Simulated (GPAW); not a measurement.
Computed results, one entry a study. Some values are withheld and marked by numbers in brackets.

```xyz
3
Lattice="4.140 0.000 0.000 -2.070 3.585 0.000 0.000 0.000 18.440" Properties=species:S:1:pos:R:3 subject="Monolayer T-MgI2: surface electronic structure" method="DFT, PBEsol, PAW datasets of GPAW, plane waves, scalar-relativistic" program="GPAW 26.7.0" settings_of_one_run="cutoff 420 eV, 6×6×1 k-mesh, Fermi-Dirac occupations, smearing width 0.02 eV, gpaw pw, DOS method Gaussian, spectral half width 0.08 eV, supercell matrix ([1, 0, 0], [0, 1, 0], [0, 0, 1]), primitive lattice ([4.14, 0.0, 0.0], [-2.07, 3.585345, 0.0], [0.0, 0.0, 18.44]) Å, weights of the smooth orbitals' Fourier coefficients, renormalised" cost="2 runs, 43 s in all on 4 MPI ranks of AMD EPYC 9R14 (Zen 4), shared host (the runs of this entry)" notes="Spin–orbit coupling is left out, which matters for the heavy atoms here. The affinity uses the Kohn–Sham gap, which is too small, so the true affinity is lower and the true ionisation potential usually higher." ionisation_potential="[1]" electron_affinity_kohn_sham="2.77 eV"
I     0.000    2.390   10.886
Mg    0.000    0.000    9.220
I     2.070    1.195    7.554
```

Fill in the bracketed values.

[1] ionisation potential (MgI2): 6.42 eV. The valence top of monolayer T-MgI2 lies 6.42 eV below the vacuum and the lowest empty level 2.77 eV.

[Logs are printed without paths, hosts, clocks, repeated set-up lines and the standing remarks that a program may print on its own settings, such as how far it seeks lower states.]

[Hosts, paths, dates, database ids (printed as entryN), source tags and the programs' standing remarks are cut or masked in the printed files.]

[Maps of the electrostatic potential energy from the unnamed code leave out the sawtooth potential of an applied field or a dipole correction, so their vacuum need not be flat; work functions include it.]
